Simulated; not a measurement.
**Cost against accuracy in the optics of HfO2 (model structure)**

Aim: to see which settings the spectrum of HfO2 (model structure) depends on, and what each costs. The structure is a model built here, which may or may not match a known phase.

Calculated with an electronic-structure code; DFT, PBE, plane-wave PAW, default files, scalar-relativistic, independent-particle optical response without local fields.

Most raw output is cut from this account.

### 1. The starting structure

The cell holds 3 atoms: 1 Hf and 2 O. Its edges and angles: a = 3.133 Å, b = 3.133 Å, c = 27.849 Å, α = 90.0°, β = 90.0°, γ = 60.0°. All Ti replaced by Hf in a single layer of TiO2. Vacuum lies along c. The height across the vacuum is the one that the program set for its solve, not the one typed.

As a file:

```cif
data_structure
_symmetry_space_group_name_H-M 'P 1'
_symmetry_Int_Tables_number 1
_cell_length_a 3.1331
_cell_length_b 3.1331
_cell_length_c 27.8495
_cell_angle_alpha 90.000
_cell_angle_beta 90.000
_cell_angle_gamma 60.000
_cell_volume 236.76
loop_
_atom_site_label
_atom_site_type_symbol
_atom_site_fract_x
_atom_site_fract_y
_atom_site_fract_z
_atom_site_occupancy
Hf1 Hf 0.33333 0.33333 0.32200 1
O2 O 0.00000 0.00000 0.35836 1
O3 O 0.66667 0.66667 0.28565 1
```

### 2. Relaxation

The structure was built or cut out here, so it is relaxed before any spectrum is computed.

This step: DFT, PBE, plane-wave PAW, default files, scalar-relativistic, relaxation.

input.yaml

```yaml
crystal:
  lattice:
    - [3.13311426, 0.0, 0.0]
    - [1.56655713, 2.71335655, 0.0]
    - [0.0, 0.0, 17.93527014]
  atoms:
    - { symbol: Hf, position: [0.33333333, 0.33333333, 0.5] }
    - { symbol: O, position: [0.0, 0.0, 0.55644585] }
    - { symbol: O, position: [0.66666667, 0.66666667, 0.44355415] }
  periodic: [true, true, false]
kpoints:
  mp_grid: { grid: [10, 10, 1] }
scf:
  occupations: { method: fermi_dirac, width: 0.05 }
hamiltonian:
  xc: pbe
  pseudopotentials: { kind: paw }
output:
  forces: true
  stress: true
relax:
  f_tol: 0.02
  max_steps: 50
  cell: {}
```

On the command line:

```bash
dft run input.yaml --threads 4 --pin off --max-ram 8192MiB --backend cpu --events-out ev --progress --plain --runs-dir out
```

Elapsed: 7.7 s, on 4 threads of Intel Xeon Platinum 8375C at 2.90GHz (Ice Lake), shared host; peak memory 0.64 GiB.

With the open boundary the program solves in a cell lengthened to 27.8 Å along the normal; volumes below are of that cell.

The steps of the relaxation:

| step | energy less that of the first step (eV) | largest force component (eV/Å) | volume (Å³) |
| --- | --- | --- | --- |
| 1 | 0.0000 | 0.2658 | 236.76 |
| 2 | -0.1216 | 0.3896 | 259.14 |
| 3 | -0.1459 | 0.0118 | 254.38 |
| 4 | -0.1461 | 0.0017 | 254.07 |
| 5* | -0.1656 | 0.0018 | 254.07 |
| 6 | -0.1654 | 0.0014 | 254.98 |
| 7* | -0.1661 | 0.0010 | 254.98 |

Relaxation steps marked * repeat the geometry before them on a plane-wave basis chosen anew for their cell, so energy and pressure can jump there.

The run keeps the 12 symmetry operations that it works with, so distortions that break them were not tested.

| cell as run | before | after | change |
| --- | --- | --- | --- |
| a (Å) | 3.133 | 3.251 | +3.8 % |
| b (Å) | 3.133 | 3.251 | +3.8 % |

The atoms that moved most (Å, along periodic axes as changes of fractional coordinates times the final cell, across vacuum about the mean position):

| atom | dx | dy | dz | length |
| --- | --- | --- | --- | --- |
| O2 | 0.000 | 0.000 | -0.042 | 0.042 |
| O3 | 0.000 | 0.000 | 0.042 | 0.042 |

Final coordinates:

```xyz
3
Lattice="3.2515 0.0000 0.0000 1.6257 2.8159 0.0000 0.0000 0.0000 27.8495" Properties=species:S:1:pos:R:3
Hf    1.6257    0.9386    8.9676
O     0.0000    0.0000    9.9377
O     3.2515    1.8773    7.9975
```

The relaxation ends with a largest force component of 0.0010 eV/Å.

### 3. Spectrum

The spectrum is a sum over vertical transitions between filled and empty bands at the fixed density, so many empty bands are needed.

This step: DFT, PBE, plane-wave PAW, default files, scalar-relativistic, independent-particle optical response without local fields.

input.yaml

```yaml
crystal:
  lattice:
    - [3.2514946141, 0.0, 0.0]
    - [1.6257473071, 2.8158769361, 0.0]
    - [0.0, 0.0, 16.94]
  atoms:
    - { symbol: Hf, position: [0.3333333333, 0.3333333333, 0.5] }
    - { symbol: O, position: [0.0, 0.0, 0.5572660221] }
    - { symbol: O, position: [0.6666666667, 0.6666666667, 0.4427339779] }
kpoints:
  mp_grid: { grid: [9, 9, 1] }
scf:
  occupations: { method: fixed }
hamiltonian:
  xc: pbe
  pseudopotentials: { kind: paw }
output:
  optics:
    e_range: [0, 15]
    de: 0.05
    sigma: 0.1
    nscf_kmesh: { grid: [18, 18, 1] }
    bands: { spectra_wanted_up_to: 15 }
```

The job ended after 12 s (4 threads; peak memory 1 GiB).

Numbers from this step:

```
static polarisability along x                         : 1.452 Å
onset (0.5 % absorbance, or the direct gap if higher) : 5.050 eV
strongest absorbance peak                             : 9.514 eV
peak absorbance                                       : 16.64 %
least direct gap on the mesh                          : 5.050 eV
bands summed                                          : 45
spectra valid up to                                   : 18.95 eV
program's estimate of the k-sum error in Im epsilon   : 0.08 %
electrons in the f-sum                                : 15.91
```

The absorbance of the free sheet, E ∥ x or y has structure finer than the step of the table below, so its rows give means over 0.5 eV, whole bins alone (the curve runs from 0 to 15 eV). Peaks (eV: height): 5.90: 15.7, 8.05: 13.9, 8.95: 11.9, 9.50: 16.6, 10.50: 15.2, 10.90: 14.8, 12.80: 8.78.

The absorbance of the free sheet, E ∥ x or y by photon energy; means over each step:

| photon energy (eV) | absorbance of the free sheet, E ∥ x or y (%) |
| --- | --- |
| 4.5 | 0 |
| 5.0 | 0.714 |
| 5.5 | 8.34 |
| 6.0 | 13.4 |
| 6.5 | 8.69 |
| 7.0 | 4.41 |
| 7.5 | 5.14 |
| 8.0 | 11.6 |
| 8.5 | 8.26 |
| 9.0 | 11.0 |
| 9.5 | 12.1 |
| 10.0 | 9.26 |
| 10.5 | 12.7 |
| 11.0 | 13.4 |
| 11.5 | 9.38 |
| 12.0 | 7.84 |
| 12.5 | 6.01 |
| 13.0 | 5.53 |
| 13.5 | 3.45 |
| 14.0 | 3.40 |
| 14.5 | 3.36 |

### 4. Sum at the mesh points, 16×16×1

Without k·p interpolation the sum runs over the mesh points alone, as most programs do it; it is cheaper and noisier.

input.yaml, as its differences from that of step 3:

```diff
@@ -21,3 +21,4 @@
     sigma: 0.1
-    nscf_kmesh: { grid: [18, 18, 1] }
+    nscf_kmesh: { grid: [16, 16, 1] }
+    kdotp_interpolation: "off"
     bands: { spectra_wanted_up_to: 15 }
```

Run time: 6.1 s. Hardware: 4 threads; peak memory 0.65 GiB; 21 s of CPU time.

Read-outs, printed or worked out from the files:

* static polarisability along x: 1.451 Å
* spectra valid up to: 19.14 eV

The sum runs over mesh points 0.14 Å⁻¹ apart with no interpolation, so peaks are partly noise of the mesh and static values carry its error.

The absorbance of the free sheet has structure finer than the step of the table below, so its rows give means over 0.5 eV, whole bins alone (the curve runs from 0 to 15 eV). Peaks (eV: height): base run 5.90: 15.7, 8.05: 13.9, 8.95: 11.9, 9.50: 16.6, 10.50: 15.2, 10.90: 14.8, 12.80: 8.78; sum at the mesh points, 16×16×1 5.90: 15.9, 6.45: 12.8, 8.05: 14.7, 9.00: 13.2, 9.50: 15.9, 10.55: 15.2, 10.85: 14.7.

The runs together. Absorbance of the free sheet against photon energy; means over each step:

| photon energy (eV) | base run (%) | sum at the mesh points, 16×16×1 (%) |
| --- | --- | --- |
| 4.5 | 0 | 0 |
| 5.0 | 0.714 | 0.713 |
| 5.5 | 8.34 | 8.25 |
| 6.0 | 13.4 | 13.4 |
| 6.5 | 8.69 | 8.82 |
| 7.0 | 4.41 | 4.22 |
| 7.5 | 5.14 | 5.17 |
| 8.0 | 11.6 | 11.7 |
| 8.5 | 8.26 | 8.16 |
| 9.0 | 11.0 | 11.1 |
| 9.5 | 12.1 | 12.0 |
| 10.0 | 9.26 | 9.47 |
| 10.5 | 12.7 | 12.6 |
| 11.0 | 13.4 | 13.4 |
| 11.5 | 9.38 | 9.22 |
| 12.0 | 7.84 | 7.87 |
| 12.5 | 6.01 | 6.09 |
| 13.0 | 5.53 | 5.45 |
| 13.5 | 3.45 | 3.46 |
| 14.0 | 3.40 | 3.35 |
| 14.5 | 3.36 | 3.41 |

The static polarisability stays at 1.45 Å and the least direct gap stays at 5.05 eV, in 49 % of the base run's time.

### 5. Summary of results

```json
{"static polarisability along x": "1.45 Å", "onset (0.5 % absorbance, or the direct gap if higher)": "5.05 eV", "strongest absorbance peak": "9.51 eV", "peak absorbance": "16.6 %"}
```

**Reading.** The static polarisability changes by under 1 % in “sum at the mesh points, 16×16×1”. In the base run the highest peak of the absorbance is 16.6 % of normally incident light, at 9.51 eV (E ∥ x, up to 15 eV). Excitons and phonon-assisted transitions are missing, and so are local fields; PBE gaps are as a rule too small, which pulls the onset down and the polarisability up. In the base run ε includes the program's bounded estimate of what the bands above those summed add. Spin-orbit coupling is left out although heavy atoms are present. In the base run the cell is 16.9 Å high, and the in-plane polarisability is (ε − 1) times that height over 4π; a run in another cell uses its own height.

[Logs are printed without paths, hosts, clocks, repeated set-up lines and the standing remarks that a program may print on its own settings, such as how far it seeks lower states.]

[Hosts, paths, dates, database ids (printed as entryN), source tags and the programs' standing remarks are cut or masked in the printed files.]
